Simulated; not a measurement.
# MoS3 (model structure): convergence and level of theory in optics

Aim: to see which settings the spectrum of MoS3 (model structure) depends on, and what each costs. The cell was made here by substitution or stacking, whether or not such a phase is known. It was built so: All O replaced by S and W replaced by Mo in the Pm-3m structure of WO3.

Method: DFT, PBE, plane-wave PAW, default files, scalar-relativistic, independent-particle optical response without local fields.

## Step 1: The structure

The structure is cubic, space group Pm-3m (No. 221). Conventional cell: a = 4.843 Å, b = 4.843 Å, c = 4.843 Å, α = 90.00°, β = 90.00°, γ = 90.00°. Mo has 6 S at 2.42 Å nearest. S has 2 Mo at 2.42 Å nearest. All O replaced by S and W replaced by Mo in the Pm-3m structure of WO3. Farther neighbours and most contacts between anions are not listed.

## Step 2: Relaxation

Spectra hang on bond lengths, so the cell is first brought to its minimum.

This step: DFT, PBE, plane-wave PAW, default files, scalar-relativistic, relaxation.

input.yaml

```yaml
crystal:
  lattice:
    - [4.84339554, 0.0, 0.0]
    - [0.0, 4.84339554, 0.0]
    - [0.0, 0.0, 4.84339554]
  atoms:
    - { symbol: Mo, position: [0.0, 0.0, 0.0] }
    - { symbol: S, position: [0.5, 0.0, 0.0] }
    - { symbol: S, position: [0.0, 0.5, 0.0] }
    - { symbol: S, position: [0.0, 0.0, 0.5] }
kpoints:
  mp_grid: { grid: [5, 5, 5] }
scf:
  occupations: { method: fermi_dirac, width: 0.05 }
hamiltonian:
  xc: pbe
  pseudopotentials: { kind: paw }
output:
  forces: true
  stress: true
relax:
  f_tol: 0.02
  max_steps: 50
  cell: {}
```

The run is started by

```bash
> dft run input.yaml --threads 4 --pin off --max-ram 8192MiB --backend cpu --events-out ev --progress --plain --runs-dir out
```

Numbers of over 12 decimals in the logs are rounded to 6 here.

The program printed:

```text
Engine: dft, aarch64-unknown-linux-gnu
Pseudopotentials: kind: paw
Pseudopotential: Mo, paw, valence charge 14, recommended cutoff 420 eV (normal), Mo.paw
Pseudopotential: S, paw, valence charge 6, recommended cutoff 420 eV (normal), S.paw
Functional definition: PBE
  parameter kappa = 0.804
  parameter beta = 0.066725
  exchange = pbe_x(kappa = kappa, mu = beta*pi^2/3)
[...]
F+E_penalty+E_count = -7662.13628828 eV   max|allowed force component| = 3.410e-30 eV/Å   (the final SCF, on the basis selected at the relaxed cell)
  cell:  # Å, volume = 102.9087 Å³
    - [4.686163, 0, 0]
    - [0, 4.686163, 0]
    - [0.0, 0, 4.686163]
  atoms:
    - { symbol: Mo, position: [0, 0, 0] }
    - { symbol: S, position: [0.5, 0, 0] }
    - { symbol: S, position: [0, 0.500000, 0] }
    - { symbol: S, position: [0, 0, 0.500000] }
[key lines of the parts left out:]
SCF converged after 6 iterations
Free energy (F): -7662.136288 eV
Fermi energy:    5.096784 eV
P = ⅓ Tr σ = -0.0094 GPa (-0.094 kbar)
```

It took 2.5 s on 4 threads of Arm Neoverse V1, shared host; peak memory 0.39 GiB.

The steps of the relaxation:

```
step  energy less that of the first step (eV)  largest force component (eV/Å)  pressure (GPa)  volume (Å³)
   1                                   0.0000                          0.0000           -6.70       113.62
   2                                  -0.2345                          0.0000            1.87       100.76
   3                                  -0.2462                          0.0000           -0.33       103.30
   4                                  -0.2466                          0.0000           -0.01       102.91
  5*                                  -0.2460                          0.0000           -0.01       102.91
```

Relaxation steps marked * repeat the geometry before them on a plane-wave basis chosen anew for their cell, so energy and pressure can jump there.

Forces are held to the 48 operations that the run works with; a distortion that breaks them can't arise in this run.

```
conventional cell, symmetrised  before  after  change
                         a (Å)   4.843  4.686  -3.2 %
                         b (Å)   4.843  4.686  -3.2 %
                         c (Å)   4.843  4.686  -3.2 %
              volume (Å³/atom)   28.40  25.73  -9.4 %
```

Final coordinates:

```xyz
4
Lattice="4.6862 0.0000 0.0000 0.0000 4.6862 0.0000 0.0000 0.0000 4.6862" Properties=species:S:1:pos:R:3 pbc="T T T"
Mo    0.0000    0.0000    0.0000
S     2.3431    0.0000    0.0000
S     0.0000    2.3431    0.0000
S     0.0000    0.0000    2.3431
```

The relaxation ends with a pressure of -0.01 GPa.

## Step 3: Spectrum

The spectrum is a sum over vertical transitions between filled and empty bands at the fixed density, so many empty bands are needed.

This step: DFT, PBE, plane-wave PAW, default files, scalar-relativistic, independent-particle optical response without local fields.

input.yaml

```yaml
crystal:
  lattice:
    - [4.6861627463, 0.0, 0.0]
    - [0.0, 4.6861627463, 0.0]
    - [0.0, 0.0, 4.6861627463]
  atoms:
    - { symbol: Mo, position: [0.0, 0.0, 0.0] }
    - { symbol: S, position: [0.5, 0.0, 0.0] }
    - { symbol: S, position: [0.0, 0.5, 0.0] }
    - { symbol: S, position: [0.0, 0.0, 0.5] }
kpoints:
  mp_grid: { grid: [6, 6, 6] }
scf:
  occupations: { method: fermi_dirac, width: 0.05 }
hamiltonian:
  xc: pbe
  pseudopotentials: { kind: paw }
output:
  optics:
    e_range: [0, 22]
    de: 0.05
    sigma: 0.15
    drude_damping: 0.1
    nscf_kmesh: { grid: [10, 10, 10] }
    bands: { spectra_wanted_up_to: 22 }
```

The program printed:

```text
[...]
Crystal: 4 atoms, lattice volume = 102.909 Å³
Basis set: ecut = 420 eV, 2007 PW (Γ)
Bands: 20, of which v1, the nominal top of the filled ones, is band 16 counted from 1 (15 counted from 0)
[...]
k-points: 20 of 216
[...]
SCF 1 converged in 8 iterations: F = -7662.134983 eV  dr2 = 7.57e-12
[...]
SCF converged after 8 iterations
Free energy (F): -7662.134983 eV
[...]
Fermi energy:    4.948220 eV
[...]
(head of the table of spectra)
# intraband_term = drude
# n_periodic_directions = 3
# eps1_interband_at_0(xx yy zz xy xz yz) = 84.286640 84.286640 84.286640 0.000000 -0.000000 -0.000000
# eps1_interband_at_0_completed(xx yy zz) = 84.297715 84.297715 84.297715
# k_sum = mesh_cells
# eps2_relative_error = 0.0024
# drude_weight_relative_error = 0.0017
# eps1_interband_at_0_relative_error = 0.0062
# f_sum_interband_n_eff(xx yy zz) = 24.840425 24.840425 24.840425
# f_sum_interband_n_eff_momentum_only(xx yy zz) = 27.966331 27.966331 27.966331
# fermi_ev = 4.921397
# fermi_mp_grid = 10 10 10
# fermi_mp_shift = 0 0 0
# occupation_method = fermi_dirac
# smearing_width_ev = 5e-2
# drude_damping_ev = 1e-1
# drude_plasma_energy_squared_ev2(xx yy zz xy xz yz) = 21.611815 21.611815 21.611815 -0.000000 0.000000 0.000000
# drude_plasma_energy_ev(xx yy zz) = 4.648851 4.648851 4.648851
# f_sum_intraband_n_eff(xx yy zz) = 1.612979 1.612979 1.612979
# f_sum_n_eff(xx yy zz) = 26.453404 26.453404 26.453404 of n_electrons = 32.000000
```

It took 32 s on 4 threads; peak memory 1.4 GiB.

Numbers from this step:

* main peak of the optical conductivity above 1 eV, first axis: 1.288 eV
* Drude plasma energy, first axis: 4.649 eV
* bands summed: 77
* spectra valid up to: 33.10 eV
* program's estimate of the k-sum error in Im epsilon: 0.24 %
* electrons in the f-sum: 26.45

The Im ε, any direction has structure finer than the step of the table below, so its rows give means over 0.5 eV, whole bins alone (the curve runs from 0.3 to 22 eV). Peaks (eV: height): 1.25: 60.3.

The Im ε, any direction by photon energy; means over each step:

photon energy (eV), Im ε, any direction and a bar:
```
      1.0         34 ##############################
      1.5         34 ##############################
      2.0          7 ######
      2.5          4 ###
      3.0          3 ###
      3.5          4 ####
      4.0          6 #####
      4.5          6 #####
      5.0          4 ####
      5.5          2 ##
      6.0          2 #
      6.5          2 #
      7.0          1 #
      7.5          1 #
      8.0          2 #
      8.5          2 ##
      9.0          3 ###
      9.5          3 ###
     10.0          4 ###
     10.5          3 ##
     11.0          3 ##
     11.5          2 ##
     12.0          2 ##
     12.5          2 ##
     13.0          3 ##
     13.5          3 ###
     14.0          3 ##
     14.5          3 ##
     15.0          2 ##
     15.5          1 #
     16.0          1 #
     16.5          1 #
     17.0          1 
     17.5          1 
     18.0          0 
     18.5          0 
     19.0          0 
     19.5          0 
     20.0          0 
     20.5          0 
     21.0          0 
     21.5          0
```

## Step 4: Sum at the mesh points, 9×9×9

Without k·p interpolation the sum runs over the mesh points alone, as most programs do it; it is cheaper and noisier.

input.yaml: that of step 3 with these lines changed.

```diff
@@ -23,3 +23,4 @@
     drude_damping: 0.1
-    nscf_kmesh: { grid: [10, 10, 10] }
+    nscf_kmesh: { grid: [9, 9, 9] }
+    kdotp_interpolation: "off"
     bands: { spectra_wanted_up_to: 22 }
```

The program printed:

```text
[...]
Crystal: 4 atoms, lattice volume = 102.909 Å³
Basis set: ecut = 420 eV, 2007 PW (Γ)
Bands: 20, of which v1, the nominal top of the filled ones, is band 16 counted from 1 (15 counted from 0)
[...]
k-points: 20 of 216
[...]
SCF 1 converged in 8 iterations: F = -7662.134983 eV  dr2 = 7.57e-12
[...]
SCF converged after 8 iterations
Free energy (F): -7662.134983 eV
[...]
Fermi energy:    4.948220 eV
[...]
(head of the table of spectra)
# intraband_term = drude
# n_periodic_directions = 3
[...]
# eps1_interband_at_0_completed(xx yy zz) = 88.956800 88.956800 88.956800
# k_sum = mesh_points (output.optics.kdotp_interpolation: off)
# f_sum_interband_n_eff(xx yy zz) = 24.978151 24.978151 24.978151
# f_sum_interband_n_eff_momentum_only(xx yy zz) = 28.084160 28.084160 28.084160
# fermi_ev = 4.913878
# fermi_mp_grid = 9 9 9
# fermi_mp_shift = 0 0 0
# occupation_method = fermi_dirac
# smearing_width_ev = 5e-2
# intraband_participation_number = 172.248702 of 729 mesh points
# intraband_mesh_spread = 1.068392
# drude_damping_ev = 1e-1
[...]
# drude_plasma_energy_ev(xx yy zz) = 4.241973 4.241973 4.241973
# intraband_mesh_error_estimate(xx yy zz lowest highest) = -0.114306 -0.114306 -0.114306 -0.114306 -0.114306
# f_sum_intraband_n_eff(xx yy zz) = 1.342992 1.342992 1.342992
# f_sum_n_eff(xx yy zz) = 26.321303 26.321303 26.321303 of n_electrons = 32.000000
```

Run time: 7.9 s. Hardware: 4 threads; peak memory 0.53 GiB; 29 s of CPU time.

Read-outs, printed or worked out from the files:

| Item | Value |
| --- | --- |
| Drude plasma energy, first axis | 4.242 eV |
| spectra valid up to | 33.59 eV |
| electrons in the f-sum | 26.32 |

The sum runs over mesh points 0.15 Å⁻¹ apart with no interpolation, so peaks are partly noise of the mesh, and the Drude plasma energy, a sum over the Fermi surface, isn't converged.

The Im ε has structure finer than the step of the table below, so its rows give means over 0.5 eV, whole bins alone (the curve runs from 0.3 to 22 eV). Peaks (eV: height): base run 1.25: 60.3; sum at the mesh points, 9×9×9 1.25: 67.5.

The runs together. Table of Im ε by photon energy; means over each step:

```
photon energy (eV)  base run  sum at the mesh points, 9×9×9
               1.0      34.0                           35.3
               1.5      34.4                           35.4
               2.0      6.89                           5.81
               2.5      3.74                           3.15
               3.0      3.49                           4.52
               3.5      4.19                           4.44
               4.0      5.67                           6.19
               4.5      5.51                           4.00
               5.0      4.34                           4.17
               5.5      2.39                           3.33
               6.0      1.66                           1.91
               6.5      1.63                           1.28
               7.0      1.33                           1.30
               7.5      1.31                           1.07
               8.0      1.74                           2.24
               8.5      2.11                           2.01
               9.0      3.05                           3.09
               9.5      3.32                           3.26
              10.0      3.56                           3.41
              10.5      2.89                           2.92
              11.0      2.87                           2.93
              11.5      1.96                           1.92
              12.0      1.90                           1.81
              12.5      2.22                           2.39
              13.0      2.51                           2.46
              13.5      3.19                           3.17
              14.0      2.50                           2.46
              14.5      2.51                           2.54
              15.0      2.01                           2.03
              15.5      1.45                           1.43
              16.0      1.25                           1.25
              16.5     0.750                          0.737
              17.0     0.608                          0.622
              17.5     0.538                          0.542
              18.0     0.405                          0.416
              18.5     0.312                          0.294
              19.0     0.271                          0.285
              19.5     0.242                          0.242
              20.0     0.237                          0.239
              20.5     0.232                          0.232
              21.0     0.195                          0.193
              21.5     0.178                          0.178
```

The Drude plasma energy along the first axis goes from 4.65 to 4.24 eV, in 25 % of the base run's time.

## Step 5: Norm-conserving files

The geometry of step 3 again, with the potentials and the cutoff changed.

Another family of potentials for the same physics.

This step: DFT, PBE, plane waves, norm-conserving files, scalar-relativistic, independent-particle optical response without local fields.

input.yaml: that of step 4 with these lines changed.

```diff
@@ -16,3 +16,3 @@
   xc: pbe
-  pseudopotentials: { kind: paw }
+  pseudopotentials: { kind: nc }
 output:
@@ -23,4 +23,3 @@
     drude_damping: 0.1
-    nscf_kmesh: { grid: [9, 9, 9] }
-    kdotp_interpolation: "off"
+    nscf_kmesh: { grid: [10, 10, 10] }
     bands: { spectra_wanted_up_to: 22 }
```

The cutoff isn't typed and follows the default for these files.

The program printed:

```text
[...]
Crystal: 4 atoms, lattice volume = 102.909 Å³
Basis set: ecut = 1088.45545 eV, 8385 PW (Γ)
Bands: 20, of which v1, the nominal top of the filled ones, is band 16 counted from 1 (15 counted from 0)
[...]
k-points: 20 of 216
[...]
SCF 1 converged in 10 iterations: F = -2810.036415 eV  dr2 = 7.14e-8
[...]
SCF converged after 10 iterations
Free energy (F): -2810.036415 eV
[...]
Fermi energy:    5.001596 eV
[...]
(head of the table of spectra)
# intraband_term = drude
# n_periodic_directions = 3
[...]
# eps1_interband_at_0_completed(xx yy zz) = 84.199207 84.199207 84.199207
# k_sum = mesh_cells
# eps2_relative_error = 0.0024
# drude_weight_relative_error = 0.0020
# eps1_interband_at_0_relative_error = 0.0066
# f_sum_interband_n_eff(xx yy zz) = 25.154818 25.154818 25.154818
# f_sum_interband_n_eff_momentum_only(xx yy zz) = 30.710608 30.710608 30.710608
# fermi_ev = 4.974734
# fermi_mp_grid = 10 10 10
# fermi_mp_shift = 0 0 0
# occupation_method = fermi_dirac
# smearing_width_ev = 5e-2
# drude_damping_ev = 1e-1
[...]
# drude_plasma_energy_ev(xx yy zz) = 4.649844 4.649844 4.649844
# f_sum_intraband_n_eff(xx yy zz) = 1.613668 1.613668 1.613668
# f_sum_n_eff(xx yy zz) = 26.768486 26.768486 26.768486 of n_electrons = 32.000000
```

The job ended after 83 s (4 threads; peak memory 2.3 GiB).

Numbers from this step:

* main peak of the optical conductivity above 1 eV, first axis: 1.290 eV
* Drude plasma energy, first axis: 4.650 eV
* bands summed: 79
* spectra valid up to: 33.97 eV
* electrons in the f-sum: 26.77

The Im ε has structure finer than the step of the table below, so its rows give means over 1 eV, whole bins alone (the curve runs from 0.3 to 22 eV). Peaks (eV: height): base run 1.2: 60.3; norm-conserving files 1.2: 60.1.

The runs together. The Im ε by photon energy; means over each step:

```
photon energy (eV)  base run  norm-conserving files
                 1      33.3                   33.2
                 2      9.46                   9.52
                 3      3.61                   3.60
                 4      5.46                   5.47
                 5      4.10                   4.10
                 6      1.77                   1.77
                 7      1.40                   1.39
                 8      1.67                   1.67
                 9      2.88                   2.88
                10      3.37                   3.39
                11      2.69                   2.71
                12      1.94                   1.96
                13      2.70                   2.72
                14      2.61                   2.63
                15      1.99                   2.02
                16      1.19                   1.21
                17     0.613                  0.625
                18     0.411                  0.423
                19     0.272                  0.279
                20     0.236                  0.242
                21     0.197                  0.200
```

The conductivity's main peak above 1 eV stays at 1.29 eV and the Drude plasma energy along the first axis stays at 4.65 eV, at 2.6 times the base run's time.

(Continued in part 2 of 2.)

[Logs are printed without paths, hosts, clocks, repeated set-up lines and the standing remarks that a program may print on its own settings, such as how far it seeks lower states.]

[Hosts, paths, dates, database ids (printed as entryN), source tags and the programs' standing remarks are cut or masked in the printed files.]
